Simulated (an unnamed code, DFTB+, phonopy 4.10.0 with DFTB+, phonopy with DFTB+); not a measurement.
# Sr3AsN (Pm-3m): cheap methods against DFT phonons, part 3 of 4

What does a cheap method lose on the vibrations of Sr3AsN (Pm-3m)?

unnamed code; DFT LDA, scalar-relativistic, plane waves, PAW (first level; the others are named where they enter).

So far, highest frequency (cm⁻¹): step 5 (reference phonons by linear response) 454.

**7. From forces to phonons, DFTB+ GFN1-xTB**

Level of this step: GFN1-xTB tight binding, periodic (phonopy 4.10.0 with DFTB+).

Forces over shifts give the constants, symmetry fills in the rest, and the drift of the forces is removed so that the acoustic modes vanish at Γ. Only wavevectors that fit the supercell are exact.

phonons.py reads:

```python
import numpy as np
import phonopy

ph = phonopy.load('phonopy_disp.yaml', produce_fc=False, is_nac=False)
f = np.load('forces.npy')
ph.forces = f - f.mean(axis=1, keepdims=True)
ph.produce_force_constants()
ph.symmetrize_force_constants()
ph.run_mesh([2, 2, 2], is_gamma_center=True)
m = ph.get_mesh_dict()
for q, w, x in zip(m['qpoints'], m['weights'], m['frequencies']):
    print('q', np.round(q, 4), 'weight', w, 'THz', np.round(x, 3))
ph.run_mesh([15, 15, 15], is_gamma_center=True)
ph.run_thermal_properties(temperatures=[100, 300], cutoff_frequency=0.05)
for t, F, S, C in zip(*ph.thermal_properties.thermal_properties):
    print(f'T {t:.0f} K  F {F:.3f} kJ/mol  S {S:.3f} J/K/mol  Cv {C:.3f} J/K/mol')
```

On the command line:

```sh
python phonons.py
```

The log of the run:

```text
<dir> DeprecationWarning: get_mesh_dict() is deprecated. Use the mesh property to access the Mesh result object; its qpoints, weights, frequencies, eigenvectors, and group_velocities attributes replace the dict keys.
  m = ph.get_mesh_dict()
q [0. 0. 0.] weight 1 THz [-0.     0.     0.     1.502  1.502  1.502  2.684  2.684  2.684  5.551
  5.551  5.551  7.912  7.912  7.912]
q [-0.5  0.   0. ] weight 3 THz [ 1.833  1.833  2.012  2.012  2.872  3.111  3.111  3.345  4.157  5.29
  5.29   5.857  8.085  8.085 11.86 ]
q [-0.5 -0.5  0. ] weight 3 THz [ 0.93   2.1    2.386  2.386  3.312  3.312  3.65   3.65   4.481  4.765
  5.367  6.764  8.271 10.28  10.28 ]
q [-0.5 -0.5 -0.5] weight 1 THz [ 1.114  1.114  1.114  2.244  2.244  2.244  4.529  4.529  5.159  5.159
  5.159  7.638 10.053 10.053 10.053]
T 100 K  F 10.805 kJ/mol  S 74.162 J/K/mol  Cv 84.454 J/K/mol
T 300 K  F -16.973 kJ/mol  S 188.826 J/K/mol  Cv 117.565 J/K/mol
```

Numbers from this step:

- share of modes beyond 3i cm⁻¹ on the dense interpolated mesh: 0
- mean frequency: 154.1 cm⁻¹
- Debye temperature (second moment): 334 K
- logarithmic mean frequency: 128.5 cm⁻¹
- lowest frequency on the path: 0 cm⁻¹
- highest optical zone-centre mode (no LO-TO term): 263.9 cm⁻¹
- lowest optical zone-centre mode: 50.11 cm⁻¹
- lowest mode on the q mesh (acoustic ones at the zone centre apart): 31.01 cm⁻¹
- zero-point energy per atom: 28.66 meV
- heat capacity at 300 K: 23.51 J/(mol atoms K)
- vibrational entropy at 300 K: 37.78 J/(mol atoms K)

No LO-TO term; unit eigenvectors of the mass-weighted matrix. Modes at Γ, with each element's share of the kinetic energy:

| mode | frequency (cm⁻¹) | symmetry | Sr % | As % | N % |
| --- | --- | --- | --- | --- | --- |
| 1 | 0.0 | T1u | 75 | 21 | 4 |
| 2 | 0.0 | T1u | 75 | 21 | 4 |
| 3 | 0.0 | T1u | 75 | 21 | 4 |
| 4 | 50.1 | T1u | 23 | 77 | 0 |
| 5 | 50.1 | T1u | 23 | 77 | 0 |
| 6 | 50.1 | T1u | 23 | 77 | 0 |
| 7 | 89.5 | T2u | 100 | 0 | 0 |
| 8 | 89.5 | T2u | 100 | 0 | 0 |
| 9 | 89.5 | T2u | 100 | 0 | 0 |
| 10 | 185.2 | T1u | 85 | 1 | 15 |
| 11 | 185.2 | T1u | 85 | 1 | 15 |
| 12 | 185.2 | T1u | 85 | 1 | 15 |
| 13 | 263.9 | T1u | 18 | 1 | 81 |
| 14 | 263.9 | T1u | 18 | 1 | 81 |
| 15 | 263.9 | T1u | 18 | 1 | 81 |

Frequencies (cm⁻¹) at each irreducible wavevector; negative means imaginary. Frequencies by wavevector:

| q (fractions) | star | mode 1 | mode 2 | mode 3 | mode 4 | mode 13 | mode 14 | mode 15 |
| --- | --- | --- | --- | --- | --- | --- | --- | --- |
| 0 0 0 | 1 | 0 | 0 | 0 | 50.11 | 263.9 | 263.9 | 263.9 |
| -0.5 0 0 | 3 | 61.15 | 61.15 | 67.13 | 67.13 | 269.7 | 269.7 | 395.6 |
| -0.5 -0.5 0 | 3 | 31.01 | 70.04 | 79.6 | 79.6 | 275.9 | 342.9 | 342.9 |
| -0.5 -0.5 -0.5 | 1 | 37.17 | 37.17 | 37.17 | 74.85 | 335.3 | 335.3 | 335.3 |

Phonopy, no LO-TO term. The phonon branches at the labelled points (cm⁻¹):

| point | branch 1 | branch 2 | branch 3 | branch 4 | branch 12 | branch 13 | branch 14 | branch 15 |
| --- | --- | --- | --- | --- | --- | --- | --- | --- |
| Γ | 0 | 0 | 0 | 50 | 185 | 264 | 264 | 264 |
| halfway | 45 | 45 | 58 | 58 | 198 | 267 | 267 | 333 |
| X | 61 | 61 | 67 | 67 | 195 | 270 | 270 | 396 |
| halfway | 60 | 66 | 71 | 87 | 214 | 273 | 307 | 370 |
| M | 31 | 70 | 80 | 80 | 226 | 276 | 343 | 343 |
| halfway | 58 | 59 | 72 | 73 | 209 | 270 | 320 | 320 |
| Γ | 0 | 0 | 0 | 50 | 185 | 264 | 264 | 264 |
| halfway | 61 | 61 | 67 | 73 | 220 | 313 | 313 | 314 |
| R | 37 | 37 | 37 | 75 | 255 | 335 | 335 | 335 |
| halfway | 57 | 67 | 71 | 71 | 228 | 306 | 307 | 355 |
| X | 61 | 61 | 67 | 67 | 195 | 270 | 270 | 396 |
| jump to R | 37 | 37 | 37 | 75 | 255 | 335 | 335 | 335 |
| halfway | 34 | 67 | 67 | 72 | 241 | 306 | 339 | 339 |
| M | 31 | 70 | 80 | 80 | 226 | 276 | 343 | 343 |

The phonon density of states has structure finer than the step of the table below, so its rows give means over 20 cm⁻¹, whole bins alone (the curve runs from -10 to 415 cm⁻¹). Peaks (cm⁻¹: height): As 75.5: 0.128; N 276.0: 0.0627, 294.7: 0.0476, 313.4: 0.0337, 337.5: 0.0403; Sr 64.8: 0.0670, 126.3: 0.0455, 169.1: 0.101, 217.2: 0.0253.

Phonopy on the run's constants, 11x11x11 mesh, Gaussian sigma 3.0 cm-1. Phonon density of states against wavenumber; means over each step; values in 1/cm⁻¹/cell:

| wavenumber (cm⁻¹) | As | N | Sr |
| --- | --- | --- | --- |
| 0 | 2.3e-5 | 4.0e-6 | 8.8e-5 |
| 20 | 3.3e-4 | 5.1e-5 | 0.00123 |
| 40 | 0.00313 | 2.3e-4 | 0.0210 |
| 60 | 0.0581 | 5.6e-4 | 0.0559 |
| 80 | 0.0832 | 5.0e-4 | 0.0557 |
| 100 | 0.00446 | 1.9e-4 | 0.0486 |
| 120 | 8.4e-5 | 2.2e-4 | 0.0396 |
| 140 | 3.0e-5 | 2.1e-4 | 0.0391 |
| 160 | 1.4e-4 | 0.00139 | 0.0755 |
| 180 | 1.9e-4 | 0.00349 | 0.0567 |
| 200 | 2.8e-5 | 7.3e-4 | 0.0165 |
| 220 | 1.6e-6 | 7.6e-4 | 0.0227 |
| 240 | 0 | 2.1e-4 | 0.00836 |
| 260 | 2.1e-5 | 0.00697 | 0.00195 |
| 280 | 5.4e-5 | 0.0320 | 0.00427 |
| 300 | 4.9e-5 | 0.0257 | 0.00166 |
| 320 | 5.0e-5 | 0.0256 | 6.4e-4 |
| 340 | 6.6e-5 | 0.0327 | 2.9e-4 |
| 360 | 2.0e-5 | 0.0126 | 1.2e-4 |
| 380 | 4.5e-6 | 0.00533 | 6.1e-5 |
| 400 | 0 | 6.6e-4 | 8.8e-6 |

Harmonic thermodynamic functions per atom, summed over the density of states scaled to three modes an atom; melting is ignored. Thermodynamic functions:

| T (K) | F_vib (meV/atom) | S (J/mol-atom/K) | C_V (J/mol-atom/K) |
| --- | --- | --- | --- |
| 0 | 28.66 | 0 | 0 |
| 50 | 27.75 | 5.598 | 9.716 |
| 100 | 22.39 | 14.85 | 16.89 |
| 200 | -0.6 | 28.52 | 22.01 |
| 300 | -35.23 | 37.78 | 23.51 |
| 400 | -78.09 | 44.64 | 24.11 |
| 500 | -127.3 | 50.05 | 24.4 |
| 600 | -181.5 | 54.52 | 24.56 |
| 700 | -240 | 58.31 | 24.66 |
| 800 | -302.2 | 61.61 | 24.73 |
| 900 | -367.6 | 64.53 | 24.77 |
| 1000 | -435.9 | 67.14 | 24.8 |

The highest mode goes from 454 cm⁻¹ in the first level to 396 cm⁻¹ in the same cell, which was relaxed with LDA and not with GFN1-xTB. The imaginary modes of the first level are gone.

**8. Side by side: unnamed-code LDA and DFTB+ GFN1-xTB**

Modes are matched by rank at each shared wavevector, so modes of unlike symmetry can be paired where their order differs.

Numbers from this step:

```
root-mean-square difference : 41.24 cm⁻¹
largest difference          : 104.7 cm⁻¹
```

The 12 of 57 modes that differ most. Frequencies side by side:

| q (reciprocal lattice) | mode | unnamed-code LDA (cm⁻¹) | DFTB+ GFN1-xTB (cm⁻¹) |
| --- | --- | --- | --- |
| 0 0 -0.5 | 15 | 453.6 | 395.6 |
| 0 -0.5 -0.5 | 1 | -50.36 | 31.01 |
| 0 -0.5 -0.5 | 13 | 312.2 | 275.9 |
| 0 -0.5 -0.5 | 14 | 423.9 | 342.9 |
| 0 -0.5 -0.5 | 15 | 423.9 | 342.9 |
| -0.5 -0.5 -0.5 | 1 | -48.41 | 37.17 |
| -0.5 -0.5 -0.5 | 2 | -48.41 | 37.17 |
| -0.5 -0.5 -0.5 | 3 | -48.41 | 37.17 |
| -0.5 -0.5 -0.5 | 9 | 129 | 172.1 |
| -0.5 -0.5 -0.5 | 13 | 440.1 | 335.3 |
| -0.5 -0.5 -0.5 | 14 | 440.1 | 335.3 |
| -0.5 -0.5 -0.5 | 15 | 440.1 | 335.3 |

Differences on the mesh leave out the acoustic modes at Γ and count each listed wavevector once.

The largest difference on the solved modes is 104.7 cm⁻¹, 23 % of the first level's highest frequency, between 440 and 335 cm⁻¹ as paired by rank.

**9. The level's own cell, DFTB+ GFN1-xTB**

A level has its own equilibrium cell, which is sought here; levels that aren't relaxed below take the first one's cell. 

relax.py reads:

```python
import os
import numpy as np
from ase.io import read, write
from ase.units import Rydberg
from ase.calculators.dftb import Dftb
from ase.constraints import FixSymmetry
from ase.optimize import BFGS
from ase.filters import FrechetCellFilter

def calculator(label):
    return Dftb(label=label, directory=label, kpts={'size': (6, 6, 6), 'gamma': True}, Hamiltonian_='xTB', Hamiltonian_Method='GFN1-xTB', Hamiltonian_SCCTolerance=1e-8, Hamiltonian_MaxSCCIterations=200, Hamiltonian_Filling='Fermi { Temperature [K] = 300 }', Hamiltonian_Mixer='Broyden { MixingParameter = 0.1 }')

atoms = read('POSCAR')
atoms.set_constraint(FixSymmetry(atoms))
atoms.calc = calculator('relax')
opt = BFGS(FrechetCellFilter(atoms), trajectory='relax.traj')
if not opt.run(fmax=0.002, steps=60):
    raise RuntimeError('relaxation not converged')
print('cell', atoms.cell.cellpar().round(4), 'volume per atom', round(atoms.get_volume() / len(atoms), 4))
atoms.set_constraint()
if not os.environ.get('OMPI_COMM_WORLD_RANK', '0').strip('0'):
    write('POSCAR_relaxed', atoms, format='vasp', direct=True, parallel=False)
```

POSCAR reads:

```
Sr As N 
 1.0000000000000000
     4.9833284701000000    0.0000000000000000    0.0000000000000000
     0.0000000000000000    4.9833284701000000    0.0000000000000000
     0.0000000000000000    0.0000000000000000    4.9833284701000000
 Sr  As  N  
   3   1   1
Direct
  0.0000000000000000  0.4999999999999999  0.4999999999999999
  0.4999999999999999  0.0000000000000000  0.4999999999999999
  0.4999999999999999  0.4999999999999999  0.0000000000000000
  0.0000000000000000  0.0000000000000000  0.0000000000000000
  0.4999999999999999  0.4999999999999999  0.4999999999999999
```

On the command line:

```sh
OMP_NUM_THREADS=2 python relax.py
```

The log of the run:

```text
[clock times left out]
Step          Energy          fmax
BFGS:    0     -199.181086        1.404349
BFGS:    1     -199.268520        1.495035
BFGS:    2     -199.649047        0.867224
BFGS:    3     -199.715736        0.361506
BFGS:    4     -199.725826        0.050641
BFGS:    5     -199.726046        0.000145
cell [ 4.821  4.821  4.821 90.    90.    90.   ] volume per atom 22.4099
```

The steps of the relaxation:

| step | energy less that of the first step (eV) | volume (Å³) |
| --- | --- | --- |
| 1 | 0.0000 | 123.75 |
| 2 | -0.0874 | 122.27 |
| 3 | -0.4680 | 108.45 |
| 4 | -0.5346 | 113.33 |
| 5 | -0.5447 | 111.87 |
| 6 | -0.5450 | 112.05 |

| conventional cell, symmetrised | before | after | change |
| --- | --- | --- | --- |
| a (Å) | 4.983 | 4.821 | -3.3 % |
| b (Å) | 4.983 | 4.821 | -3.3 % |
| c (Å) | 4.983 | 4.821 | -3.3 % |
| volume (Å³/atom) | 24.75 | 22.41 | -9.5 % |

The relaxed structure:

```xyz
5
Lattice="4.8210 0.0000 0.0000 0.0000 4.8210 0.0000 0.0000 0.0000 4.8210" Properties=species:S:1:pos:R:3 pbc="T T T"
Sr    0.0000    2.4105    2.4105
Sr    2.4105    0.0000    2.4105
Sr    2.4105    2.4105    0.0000
As    0.0000    0.0000    0.0000
N     2.4105    2.4105    2.4105
```

Worked out from the results:

- volume per atom: 22.41 Å³

Its volume is 9.5 % below that of the first level.

**10. Forces on displaced supercells, DFTB+ GFN1-xTB (own cell)**

forces.py reads:

```python
import os
import numpy as np
from ase.io import read, write
from ase.units import Rydberg
from ase.calculators.dftb import Dftb
from glob import glob

def calculator(label):
    return Dftb(label=label, directory=label, kpts={'size': (3, 3, 3), 'gamma': True}, Hamiltonian_='xTB', Hamiltonian_Method='GFN1-xTB', Hamiltonian_SCCTolerance=1e-8, Hamiltonian_MaxSCCIterations=200, Hamiltonian_Filling='Fermi { Temperature [K] = 300 }', Hamiltonian_Mixer='Broyden { MixingParameter = 0.1 }')

forces = []
for name in sorted(glob('POSCAR-*')):
    atoms = read(name, format='vasp')
    atoms.calc = calculator(name.replace('POSCAR', 'disp'))
    forces.append(atoms.get_forces())
    print(name, 'energy', round(atoms.get_potential_energy(), 6), 'eV  largest force', round(float(abs(forces[-1]).max()), 5), 'eV/A', flush=True)
np.save('forces.npy', np.array(forces))
```

POSCAR reads:

```
Sr As N 
 1.0000000000000000
     4.8209968999999999    0.0000000000000000    0.0000000000000000
     0.0000000000000000    4.8209968999999999    0.0000000000000000
     0.0000000000000000    0.0000000000000000    4.8209968999999999
 Sr  As  N  
   3   1   1
Direct
  0.0000000000000000  0.5000000000000000  0.5000000000000000
  0.5000000000000000  0.0000000000000000  0.5000000000000000
  0.5000000000000000  0.5000000000000000  0.0000000000000000
  0.0000000000000000  0.0000000000000000  0.0000000000000000
  0.5000000000000000  0.5000000000000000  0.5000000000000000
```

displace.py reads:

```python
import phonopy
from phonopy.interface.calculator import read_crystal_structure, write_supercells_with_displacements
cell, info = read_crystal_structure('POSCAR', interface_mode='vasp')
ph = phonopy.Phonopy(cell, supercell_matrix=[2, 2, 2], primitive_matrix='P')
ph.generate_displacements(distance=0.01)
write_supercells_with_displacements('vasp', ph.supercell, ph.supercells_with_displacements)
ph.save('phonopy_disp.yaml')
print(len(ph.supercells_with_displacements), 'displaced supercells of', len(ph.supercell), 'atoms')
```

On the command line:

```sh
python displace.py
OMP_NUM_THREADS=2 python forces.py
```

The log of the run:

```text
POSCAR-001 energy -1597.807407 eV  largest force 0.17438 eV/A
POSCAR-002 energy -1597.80825 eV  largest force 0.02316 eV/A
POSCAR-003 energy -1597.807846 eV  largest force 0.10402 eV/A
```

The largest force components lie between 0.023 and 0.17 eV/Å.

**11. Force constants by phonopy, DFTB+ GFN1-xTB (own cell)**

phonons.py is that of step 7.

On the command line:

```sh
python phonons.py
```

The log of the run:

```text
<dir> DeprecationWarning: get_mesh_dict() is deprecated. Use the mesh property to access the Mesh result object; its qpoints, weights, frequencies, eigenvectors, and group_velocities attributes replace the dict keys.
  m = ph.get_mesh_dict()
q [0. 0. 0.] weight 1 THz [-0.    -0.     0.     2.268  2.268  2.268  3.656  3.656  3.656  6.935
  6.935  6.935  9.868  9.868  9.868]
q [-0.5  0.   0. ] weight 3 THz [ 2.313  2.313  2.545  2.545  3.398  4.064  4.064  6.518  6.518  7.434
  8.025  9.585  9.811  9.811 17.01 ]
q [-0.5 -0.5  0. ] weight 3 THz [ 2.505  3.019  3.019  4.194  4.194  5.737  6.118  7.647  7.647  8.338
  9.067  9.768 10.526 15.455 15.455]
q [-0.5 -0.5 -0.5] weight 1 THz [ 2.909  2.909  2.909  6.146  6.146  6.146  8.358  8.358  8.937  8.937
  8.937 11.459 19.029 19.029 19.029]
T 100 K  F 19.987 kJ/mol  S 39.598 J/K/mol  Cv 60.130 J/K/mol
T 300 K  F 1.548 kJ/mol  S 136.341 J/K/mol  Cv 109.665 J/K/mol
```

Numbers from this step:

```
mean frequency                                                     : 238.2 cm⁻¹
Debye temperature (second moment)                                  : 506 K
logarithmic mean frequency                                         : 202.8 cm⁻¹
highest optical zone-centre mode (no LO-TO term)                   : 329.2 cm⁻¹
lowest optical zone-centre mode                                    : 75.66 cm⁻¹
lowest mode on the q mesh (acoustic ones at the zone centre apart) : 75.66 cm⁻¹
zero-point energy per atom                                         : 44.3 meV
heat capacity at 300 K                                             : 21.93 J/(mol atoms K)
vibrational entropy at 300 K                                       : 27.29 J/(mol atoms K)
```

No LO-TO term; unit eigenvectors of the mass-weighted matrix. The modes at Γ (shares of kinetic energy by element, %):

| mode | frequency (cm⁻¹) | symmetry | Sr % | As % | N % |
| --- | --- | --- | --- | --- | --- |
| 1 | 0.0 | T1u | 75 | 21 | 4 |
| 2 | 0.0 | T1u | 75 | 21 | 4 |
| 3 | 0.0 | T1u | 75 | 21 | 4 |
| 4 | 75.7 | T1u | 22 | 78 | 0 |
| 5 | 75.7 | T1u | 22 | 78 | 0 |
| 6 | 75.7 | T1u | 22 | 78 | 0 |
| 7 | 121.9 | T2u | 100 | 0 | 0 |
| 8 | 121.9 | T2u | 100 | 0 | 0 |
| 9 | 121.9 | T2u | 100 | 0 | 0 |
| 10 | 231.3 | T1u | 74 | 1 | 25 |
| 11 | 231.3 | T1u | 74 | 1 | 25 |
| 12 | 231.3 | T1u | 74 | 1 | 25 |
| 13 | 329.2 | T1u | 29 | 0 | 71 |
| 14 | 329.2 | T1u | 29 | 0 | 71 |
| 15 | 329.2 | T1u | 29 | 0 | 71 |

Frequencies (cm⁻¹) at each irreducible wavevector; negative means imaginary. Frequencies by wavevector:

| q (fractions) | star | mode 1 | mode 2 | mode 3 | mode 4 | mode 13 | mode 14 | mode 15 |
| --- | --- | --- | --- | --- | --- | --- | --- | --- |
| 0 0 0 | 1 | 0 | 0 | 0 | 75.66 | 329.2 | 329.2 | 329.2 |
| -0.5 0 0 | 3 | 77.16 | 77.16 | 84.91 | 84.91 | 327.3 | 327.3 | 567.4 |
| -0.5 -0.5 0 | 3 | 83.57 | 100.7 | 100.7 | 139.9 | 351.1 | 515.5 | 515.5 |
| -0.5 -0.5 -0.5 | 1 | 97.03 | 97.03 | 97.03 | 205 | 634.8 | 634.8 | 634.8 |

Phonopy, no LO-TO term. The phonon branches at the labelled points (cm⁻¹):

| point | branch 1 | branch 2 | branch 3 | branch 4 | branch 12 | branch 13 | branch 14 | branch 15 |
| --- | --- | --- | --- | --- | --- | --- | --- | --- |
| Γ | 0 | 0 | 0 | 76 | 231 | 329 | 329 | 329 |
| halfway | 54 | 54 | 81 | 81 | 292 | 328 | 328 | 457 |
| X | 77 | 77 | 85 | 85 | 320 | 327 | 327 | 567 |
| halfway | 80 | 90 | 107 | 111 | 326 | 330 | 427 | 542 |
| M | 84 | 101 | 101 | 140 | 326 | 351 | 516 | 516 |
| halfway | 73 | 90 | 93 | 94 | 304 | 327 | 442 | 442 |
| Γ | 0 | 0 | 0 | 76 | 231 | 329 | 329 | 329 |
| halfway | 90 | 90 | 91 | 164 | 317 | 453 | 453 | 454 |
| R | 97 | 97 | 97 | 205 | 382 | 635 | 635 | 635 |
| halfway | 90 | 90 | 103 | 166 | 342 | 464 | 465 | 560 |
| X | 77 | 77 | 85 | 85 | 320 | 327 | 327 | 567 |
| jump to R | 97 | 97 | 97 | 205 | 382 | 635 | 635 | 635 |
| halfway | 91 | 99 | 99 | 184 | 363 | 499 | 578 | 578 |
| M | 84 | 101 | 101 | 140 | 326 | 351 | 516 | 516 |

The phonon density of states has structure finer than the step of the table below, so its rows give means over 25 cm⁻¹, whole bins alone (the curve runs from -10 to 654 cm⁻¹). Peaks (cm⁻¹: height): As 94.4: 0.0974; N 224.0: 0.00465, 328.4: 0.0170, 349.3: 0.0296, 399.4: 0.0217, 466.3: 0.0172, 520.6: 0.0222, 549.8: 0.0193; Sr 140.4: 0.0520, 165.5: 0.0451, 198.9: 0.0461, 274.1: 0.0686, 324.2: 0.0220.

Phonopy on the run's constants, 11x11x11 mesh, Gaussian sigma 4.7 cm-1. The phonon density of states by wavenumber; means over each step; values in 1/cm⁻¹/cell:

| wavenumber (cm⁻¹) | As | N | Sr |
| --- | --- | --- | --- |
| 25 | 1.9e-4 | 3.0e-5 | 5.6e-4 |
| 50 | 0.00180 | 9.4e-5 | 0.00163 |
| 75 | 0.0460 | 2.2e-4 | 0.00480 |
| 100 | 0.0696 | 3.3e-4 | 0.0136 |
| 125 | 0.00211 | 1.9e-4 | 0.0252 |
| 150 | 1.1e-4 | 1.4e-4 | 0.0423 |
| 175 | 2.3e-5 | 7.2e-5 | 0.0349 |
| 200 | 1.6e-5 | 0.00100 | 0.0377 |
| 225 | 3.1e-5 | 0.00399 | 0.0356 |
| 250 | 2.3e-5 | 0.00175 | 0.0557 |
| 275 | 7.2e-6 | 4.4e-4 | 0.0540 |
| 300 | 0 | 2.9e-4 | 0.0165 |
| 325 | 1.3e-5 | 0.00918 | 0.0186 |
| 350 | 2.1e-5 | 0.0170 | 0.0144 |
| 375 | 1.1e-6 | 0.00166 | 0.00254 |
| 400 | 1.4e-5 | 0.0150 | 0.00117 |
| 425 | 0 | 0.00406 | 2.3e-4 |
| 450 | 7.7e-6 | 0.00832 | 2.0e-4 |
| 475 | 4.0e-6 | 0.00971 | 1.8e-4 |
| 500 | 6.0e-6 | 0.00949 | 8.4e-5 |
| 525 | 7.4e-6 | 0.0153 | 7.6e-5 |
| 550 | 3.3e-6 | 0.0129 | 3.9e-5 |
| 575 | 0 | 0.00557 | 8.3e-6 |
| 600 | 0 | 0.00227 | 0 |
| 625 | 0 | 0.00110 | 0 |

Harmonic thermodynamic functions per atom, summed over the density of states scaled to three modes an atom; melting is ignored. Thermodynamic functions:

| T (K) | F_vib (meV/atom) | S (J/mol-atom/K) | C_V (J/mol-atom/K) |
| --- | --- | --- | --- |
| 0 | 44.3 | 0 | 0 |
| 50 | 44 | 2.183 | 4.987 |
| 100 | 41.42 | 7.938 | 12.03 |
| 200 | 27.29 | 18.9 | 19.22 |
| 300 | 3.16 | 27.29 | 21.93 |
| 400 | -28.62 | 33.78 | 23.13 |
| 500 | -66.43 | 39.02 | 23.74 |
| 600 | -109.2 | 43.38 | 24.09 |
| 700 | -156.1 | 47.11 | 24.31 |
| 800 | -206.7 | 50.37 | 24.45 |
| 900 | -260.4 | 53.25 | 24.55 |
| 1000 | -317 | 55.84 | 24.63 |

The top of the spectrum, reached at another wavevector, goes from 454 cm⁻¹ in the first level to 635 cm⁻¹, in a cell 9.5 % smaller, which alone would push it that way. The imaginary modes of the first level are gone.

**12. The two compared: unnamed-code LDA and DFTB+ GFN1-xTB (own cell)**

Modes are paired by rank here, not by symmetry.

Worked out from the results:

```yaml
root_mean_square_difference: 105.5 cm⁻¹
largest_difference: 194.7 cm⁻¹
```

The 12 of 57 modes that differ most. Frequencies side by side:

| q (reciprocal lattice) | mode | unnamed-code LDA (cm⁻¹) | DFTB+ GFN1-xTB (own cell) (cm⁻¹) |
| --- | --- | --- | --- |
| 0 -0.5 -0.5 | 8 | 101.9 | 255.1 |
| 0 -0.5 -0.5 | 11 | 146.3 | 302.4 |
| -0.5 -0.5 -0.5 | 1 | -48.41 | 97.03 |
| -0.5 -0.5 -0.5 | 2 | -48.41 | 97.03 |
| -0.5 -0.5 -0.5 | 7 | 129 | 278.8 |
| -0.5 -0.5 -0.5 | 8 | 129 | 278.8 |
| -0.5 -0.5 -0.5 | 9 | 129 | 298.1 |
| -0.5 -0.5 -0.5 | 10 | 146.8 | 298.1 |
| -0.5 -0.5 -0.5 | 11 | 146.8 | 298.1 |
| -0.5 -0.5 -0.5 | 13 | 440.1 | 634.8 |
| -0.5 -0.5 -0.5 | 14 | 440.1 | 634.8 |
| -0.5 -0.5 -0.5 | 15 | 440.1 | 634.8 |

Differences on the mesh leave out the acoustic modes at Γ and count each listed wavevector once.

The largest difference on the solved modes is 194.7 cm⁻¹, 43 % of the first level's highest frequency, between 440 and 635 cm⁻¹ as paired by rank.

(Part 3 of 4 ends here.)

[Host names and launcher messages were left out of these logs when they were recorded.]

[Logs are printed without paths, hosts, clocks, repeated set-up lines and the standing remarks that a program may print on its own settings, such as how far it seeks lower states.]

[Hosts, paths, dates, database ids (printed as entryN), source tags and the programs' standing remarks are cut or masked in the printed files.]
